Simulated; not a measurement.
# P_Al (0) in a 80-atom cell of Al2O3 (R-3c), part 2 of 2

One charge state (0) of a substitutional impurity in Al2O3 (R-3c), run in a cell of 80 host atoms with 1 Al taken out and 1 P put in.

Plane-wave PAW DFT, PBEsol; relaxation and single points of a defect supercell.

So far: The starting structure; Relaxation, PBEsol.

## Step 3: Levels and charges at this geometry

Level of this step: plane-wave PAW DFT, PBEsol; single point of a neutral defect supercell on the structure relaxed with PBEsol; PAW set soft_1.

Defect states can disperse in a cell of this size, so the energy is taken again at a 2×2×2 shifted mesh, on the relaxed structure. This run also reports how far each state near the gap is spread.

The sampling is now a 2×2×2 shifted mesh.

q0.point/input.yaml reads:

```yaml
crystal:
  checkpoint: "../q0.relax.run"
  host: checkpoint
basis:
  ecutwfc: 420
  xc_grid: 2
hamiltonian:
  xc: pbesol
  pseudopotentials: { kind: paw, paw: { folder: soft_1 }, xc_functional: pbe }
kpoints:
  mp_grid: { grid: [2, 2, 2], shift: [0.5, 0.5, 0.5] }
scf:
  occupations: { method: fermi_dirac, width: 0.01 }
  max_iter: 80
output:
  forces: true
  eigenvalues: true
  charged_corrections:
    epsilon: [3.29, 3.29, 3.26]
    static_epsilon: [9.66, 9.66, 11.75]
    defect_position: [0.426023, 0.426023, 0.426023]
  eigenstates: { localisation: true }
  populations: true
  band_densities: [{ bands: [v1, v1] }, { bands: [c1, c1] }]
  write_density: true
  write_potential: true
  volumetric_format: npy
checkpoint:
  read: "../q0.relax.run"
  write: "../q0.point.run"
  compress: false
  write_wavefunctions: false
  write_every: 100000
```

The run is started by

```sh
dft run input.yaml --threads 4 --pin off --max-ram 7536MiB --backend cpu --events-out ev --progress --plain --runs-dir out
```

Numbers of over 12 decimals in the logs are rounded to 6 here.

The log of the run:

```text
[...]
crystal.checkpoint: the structure is that of <dir>, a `relax` run, at its step 10: its result, under pbesol at a charge of 0 e; 80 atoms read, 0 with a starting moment; crystal.structure_sha256 for this input is
[...]
Crystal: 80 atoms, lattice volume = 684.717 Å³
Basis set: ecut = 420 eV, 13355 PW (Γ), exchange–correlation on 144×144×144 points (8 copies of the dense FFT grid, shifted against one another)
Bands: 273, of which v1, the nominal top of the filled ones, is band 193 counted from 1 (192 counted from 0)
Symmetry: 1 space group operations
[...]
k-points: 4 of 8 (time reversal used)
[...]
iter 1 solved again at ethr=4.48e-7 eV; its pass at ethr=3.10e-3 eV (dr2=1.73e-3 eV) is discarded
[...]
SCF iter   6: F=-44039.656461 eV  HF=-44039.656461 eV  |F-HF|=4.03e-9  |Δ(HF+E_count)|=   1.02e-7  Δρ=2.72e-6  dr2=3.30e-8  ethr=2.59e-11  ⟨swp⟩=17.8  Hψ=9720  notcnv=0
SCF 1 converged in 6 iterations: F = -44039.656461 eV  dr2 = 3.30e-8
[...]
SCF converged after 6 iterations
Free energy (F): -44039.656461 eV
[...]
Internal energy: -44039.656461 eV  (E = F + TS)
E sigma→0 (E₀):  -44039.656461 eV
Fermi energy:    12.104446 eV
[...]
--- Forces (eV/Å), atoms counted from 1 ---
  atom   1  Al    -0.00398082     0.00054057     0.03098454
  atom   2  P     -0.00069711     0.00065714    -0.01566047
  [... 15 atoms left out ...]
  atom  18  O      0.00297039    -0.02847600    -0.03069717
  [... 1 atom left out ...]
  atom  20  O      0.01402241    -0.01867378     0.04444891
  [... 4 atoms left out ...]
  atom  25  O     -0.02256324     0.01443925    -0.03114064
  atom  26  O     -0.00221516     0.01492797     0.04171549
  [... 6 atoms left out ...]
  atom  33  Al     0.01198968     0.01371326     0.00118409
  [... 13 atoms left out ...]
  atom  47  O      0.01635808     0.01875830    -0.02457955
  [... 1 atom left out ...]
  atom  49  O      0.00380900    -0.02641211     0.03880426
  [... 13 atoms left out ...]
  atom  63  Al     0.00086296    -0.02268497     0.00302280
  [... 17 atoms left out ...]
  max |Σ_I F_I| component: 1.94e-5 eV/Å
--- Band table (eV) ---
[...]
[... further k-points left out ...]
--- Löwdin populations: 80 sites ---
  site symbol       q [e]
     0     Al      1.7658
     1      P      3.7679
  [... 15 atoms left out ...]
    17      O      6.6852
  [... 1 atom left out ...]
    19      O      6.6657
  [... 4 atoms left out ...]
    24      O      6.7724
    25      O      6.7919
  [... 6 atoms left out ...]
    32     Al      1.7568
  [... 13 atoms left out ...]
    46      O      6.7787
  [... 1 atom left out ...]
    48      O      6.6755
  [... 13 atoms left out ...]
    62     Al      1.7588
  [... 17 atoms left out ...]
  spilling = 0.008074 (of n_electrons = 386.000000)
--- Band densities, each state counted as filled ---
  window                                       electrons  max residual (eV)  cut levels
  bands: [v1, v1]                               2.000000             3.5e-9           0
  bands: [c1, c1]                               2.000000             2.6e-4           0
```

The job ended after 69 s (4 threads of Arm Neoverse V1, shared host; peak memory 3.5 GiB).

The column dr2 measures how far the density is from self-consistency, as an energy; F and HF (Harris–Foulkes) agree once it is small.

Under PBEsol at a 2×2×2 shifted mesh the largest force component on this structure is 0.04 eV/Å.

States next to the filling edge at the first k-point, on the run's own zero (eigenstates.tsv). The participation number counts the atoms that a state is spread over, of 80; bands count from 0.

| spin | band | energy (eV) | occupation | participation | largest share on | share |
| --- | --- | --- | --- | --- | --- | --- |
| both | 187 | 7.367 | 2.00 | 32.0 | O26 | 0.08 |
| both | 188 | 7.413 | 2.00 | 35.1 | O79 | 0.06 |
| both | 189 | 7.526 | 2.00 | 34.8 | O47 | 0.08 |
| both | 190 | 7.555 | 2.00 | 18.6 | O47 | 0.16 |
| both | 191 | 7.660 | 2.00 | 13.3 | O26 | 0.20 |
| both | 192 | 10.280 | 2.00 | 6.4 | P2 | 0.30 |
| both | 193 | 13.850 | 0.00 | 11.5 | P2 | 0.27 |
| both | 194 | 14.150 | 0.00 | 18.8 | P2 | 0.20 |
| both | 195 | 14.755 | 0.00 | 5.6 | P2 | 0.38 |
| both | 196 | 15.052 | 0.00 | 6.1 | P2 | 0.36 |
| both | 197 | 15.540 | 0.00 | 77.0 | P2 | 0.02 |

Under PBEsol at the first k-point of a 2×2×2 shifted mesh, the highest filled state is spread over 6 of 80 atoms, and the lowest empty one, 3.57 eV above it, is spread over 12 of 80 atoms.

Löwdin populations of the atoms near the centre, and their excess over far atoms of the same element, which can also hold differences between inequivalent host sites (the log counts sites from 0):

| atom | distance from the centre (Å) | electrons | excess |
| --- | --- | --- | --- |
| P2 | 0.21 | 3.768 | - |
| O20 | 1.88 | 6.666 | -0.109 |
| O49 | 1.91 | 6.676 | -0.099 |
| O18 | 1.95 | 6.685 | -0.089 |
| O26 | 2.12 | 6.792 | 0.017 |
| O47 | 2.14 | 6.779 | 0.004 |
| O25 | 2.15 | 6.772 | -0.002 |
| Al1 | 2.63 | 1.766 | 0.021 |

Smooth density of the highest filled band in the ac plane at fractional y = 0.426, through the centre, with atoms of P and O and Al within 0.45 Å of it.

Ten steps, logarithmic in the rise over the least value, from '_' (0.00 Å⁻³) to '@' (0.32 Å⁻³), each cell a mean:
```
__________________________________________________________
__________________________________________________________
__________________________________________________________
__________....____________________________________________
________..::--::..________________________________________
________::--====--..______________________________________
________..--++**++::______________________________________
__________..==****::______________________________________
______________--##%%++::__________________________________
______________::**%%##==__________________________________
________________..----::....______________________________
________________--++**++**++--____________________________
____________....::**%%##**##**--__________________________
________..__..::..++%%@@%%%%%%**::________________________
________....__..::..**@@@@@@@@%%++..______________________
________________......++%%@@@@##++::______________________
__________________..__..::==++++==::______________________
______________________..::====::..________________________
________________________..==####==..______________________
__________________________::--++==::..____________________
________________________..::==++==..______________________
__________________________..--====--..____________________
____________________________..::--::..____________________
________________________________......____________________
```
Columns run along a (10.3 Å), rows up along c (10.3 Å). Atoms in or near the plane, at fractional coordinates: P at (0.43, 0.45), O at (0.03, 0.22), O at (0.28, 0.12), Al at (0.43, 0.93), O at (0.03, 0.72), O at (0.28, 0.64), Al at (0.93, 0.43), O at (0.53, 0.20), O at (0.78, 0.13), Al at (0.92, 0.93), O at (0.53, 0.72), O at (0.78, 0.62).

Smooth density of the lowest empty band in the ac plane at fractional y = 0.426, through the centre, with atoms of P and O and Al within 0.45 Å of it.

Ten steps, logarithmic in the rise over the least value, from '_' (0.00 Å⁻³) to '@' (0.46 Å⁻³), each cell a mean:
```
__________________________________________________________
__________________________________________________________
__________________________________________________________
__________________________________________________________
______......______________________________________________
______..::::::____________________________________________
..____..::--==--......______....__________________________
________..--++++==++::______..::..________________________
__________..::====**++......______________________________
______________..::++==::--==--::__________________________
____________..::====::++####++==::..______________________
______________--++**++++%%@@%%**==::______________________
______________..++##%%**##@@@@%%++--..____________________
____________..__::**%%%%**##@@%%**==::____________________
______________..__--##%%%%++++****==::..__________________
____________________==**##**--------::..__________________
____________________..::--==--____......__________________
__________________________....____________________________
__________________________::==--..________________________
____________________________..::..________________________
______________________________....____________..__________
______________________________..::..______________________
________________________________......____________________
__________________________________________________________
```
Columns run along a (10.3 Å), rows up along c (10.3 Å). Atoms in or near the plane, at fractional coordinates: P at (0.43, 0.45), O at (0.03, 0.22), O at (0.28, 0.12), Al at (0.43, 0.93), O at (0.03, 0.72), O at (0.28, 0.64), Al at (0.93, 0.43), O at (0.53, 0.20), O at (0.78, 0.13), Al at (0.92, 0.93), O at (0.53, 0.72), O at (0.78, 0.62).

Valence density in the ac plane at fractional y = 0.426, through the centre, with atoms of P and O and Al within 0.45 Å of it. It is the smooth field of the valence electrons, not physical close to the nuclei.

Values in e/Å³, 13 rows by 16 columns, each cell a mean:
```
0.2 0.1 0.2 0.4 0.4 0.2 0.1 0.1 0.2 0.1 0.1 0.4 0.5 0.2 0.1 0.1
0.2 0.2 0.1 0.3 0.7 0.4 0.2 0.1 0.2 0.2 0.1 0.3 0.7 0.4 0.2 0.1
0.4 0.1 0.1 0.2 0.3 0.2 0.3 0.7 0.4 0.1 0.1 0.2 0.2 0.2 0.3 0.7
2.7 0.6 0.2 0.8 1.5 0.5 0.3 1.7 2.7 0.6 0.2 0.6 1.0 0.4 0.3 1.7
1.5 1.0 0.2 0.7 4.4 2.9 0.3 0.4 1.5 0.9 0.2 0.6 3.1 2.2 0.3 0.4
0.1 0.2 0.2 0.1 0.7 1.6 0.7 0.1 0.1 0.2 0.1 0.1 0.6 1.3 0.5 0.1
0.1 0.1 0.2 0.3 0.2 0.5 0.5 0.4 0.2 0.1 0.1 0.3 0.2 0.2 0.2 0.1
0.2 0.2 0.2 0.6 0.6 0.4 0.6 0.5 0.5 0.2 0.1 0.5 0.7 0.3 0.1 0.1
0.2 0.1 0.1 0.2 0.4 0.3 0.3 0.5 0.4 0.1 0.1 0.2 0.4 0.3 0.3 0.3
1.3 0.2 0.1 0.3 0.3 0.2 0.3 1.0 0.7 0.2 0.1 0.3 0.4 0.2 0.4 1.4
3.0 1.0 0.2 0.7 2.3 1.0 0.3 1.4 3.2 0.9 0.2 0.8 2.7 1.1 0.2 1.1
0.4 0.5 0.2 0.3 1.9 2.1 0.4 0.2 0.7 0.7 0.2 0.3 2.0 2.4 0.5 0.1
0.1 0.1 0.1 0.1 0.2 0.5 0.3 0.1 0.1 0.1 0.1 0.2 0.2 0.5 0.3 0.1
```
Columns run along a (10.3 Å), rows up along c (10.3 Å). Atoms in or near the plane, at fractional coordinates: P at (0.43, 0.45), O at (0.03, 0.22), O at (0.28, 0.12), Al at (0.43, 0.93), O at (0.03, 0.72), O at (0.28, 0.64), Al at (0.93, 0.43), O at (0.53, 0.20), O at (0.78, 0.13), Al at (0.92, 0.93), O at (0.53, 0.72), O at (0.78, 0.62).

From the caveats of place-levels on the PBEsol run of this state at a 2×2×2 shifted mesh, each cut to its opening words:

- charge 0: its displacements don't fall off away from the defect: farther atoms stand 0.016 Å off the host's places

## Step 4: Results

| Property | Result |
| --- | --- |
| charge | 0 |
| total moment | none, the run has no spin polarisation |
| energy gained in the first finished relaxation of this state as set up | 2.62 eV, from the randomly displaced start |
| largest displacement from the ideal sites | 0.26 Å |
| neighbours of P2 | O 1.74, O 1.80, O 1.87, O 2.26, O 2.27, O 2.29 Å |
| move of P2 off its site | 0.21 Å |
| highest filled state at the first k-point | spread over 6 of 80 atoms |
| lowest empty state at the first k-point | 3.57 eV above it, spread over 12 of 80 atoms |

**Reading.** At charge 0 the cell relaxes by 2.62 eV from its start (a figure that depends in part on that start) in its first finished relaxation; after the last one (PBEsol) atoms stand up to 0.26 Å from the ideal sites; at the first k-point the highest filled state is spread over 6 of 80 atoms and the lowest empty one lies 3.57 eV above it. place-levels (PBEsol) holds charge 0 at 0 μB, and puts (+1/0) at 3.17 eV (no change of the lowest state) and (0/−1) at 4.98 eV above the valence top, with a gap of 6.04 eV. The energy fell by 2.620 eV from the randomly displaced start; against the sites as typed, O26 ends farthest off, by 0.26 Å, once the mean shift is taken out. Keep in mind: PBEsol makes the gap too small and tends to spread out bound carriers.

[Logs are printed without paths, hosts, clocks, repeated set-up lines and the standing remarks that a program may print on its own settings, such as how far it seeks lower states.]

[Hosts, paths, dates, database ids (printed as entryN), source tags and the programs' standing remarks are cut or masked in the printed files.]

[A defect's name tells the site on which it was built; relaxed atoms can leave that site.]

[For some hosts the program warned that the k-mesh of the response run may be too coarse for force constants and the static dielectric constant; such warnings are not shown here.]
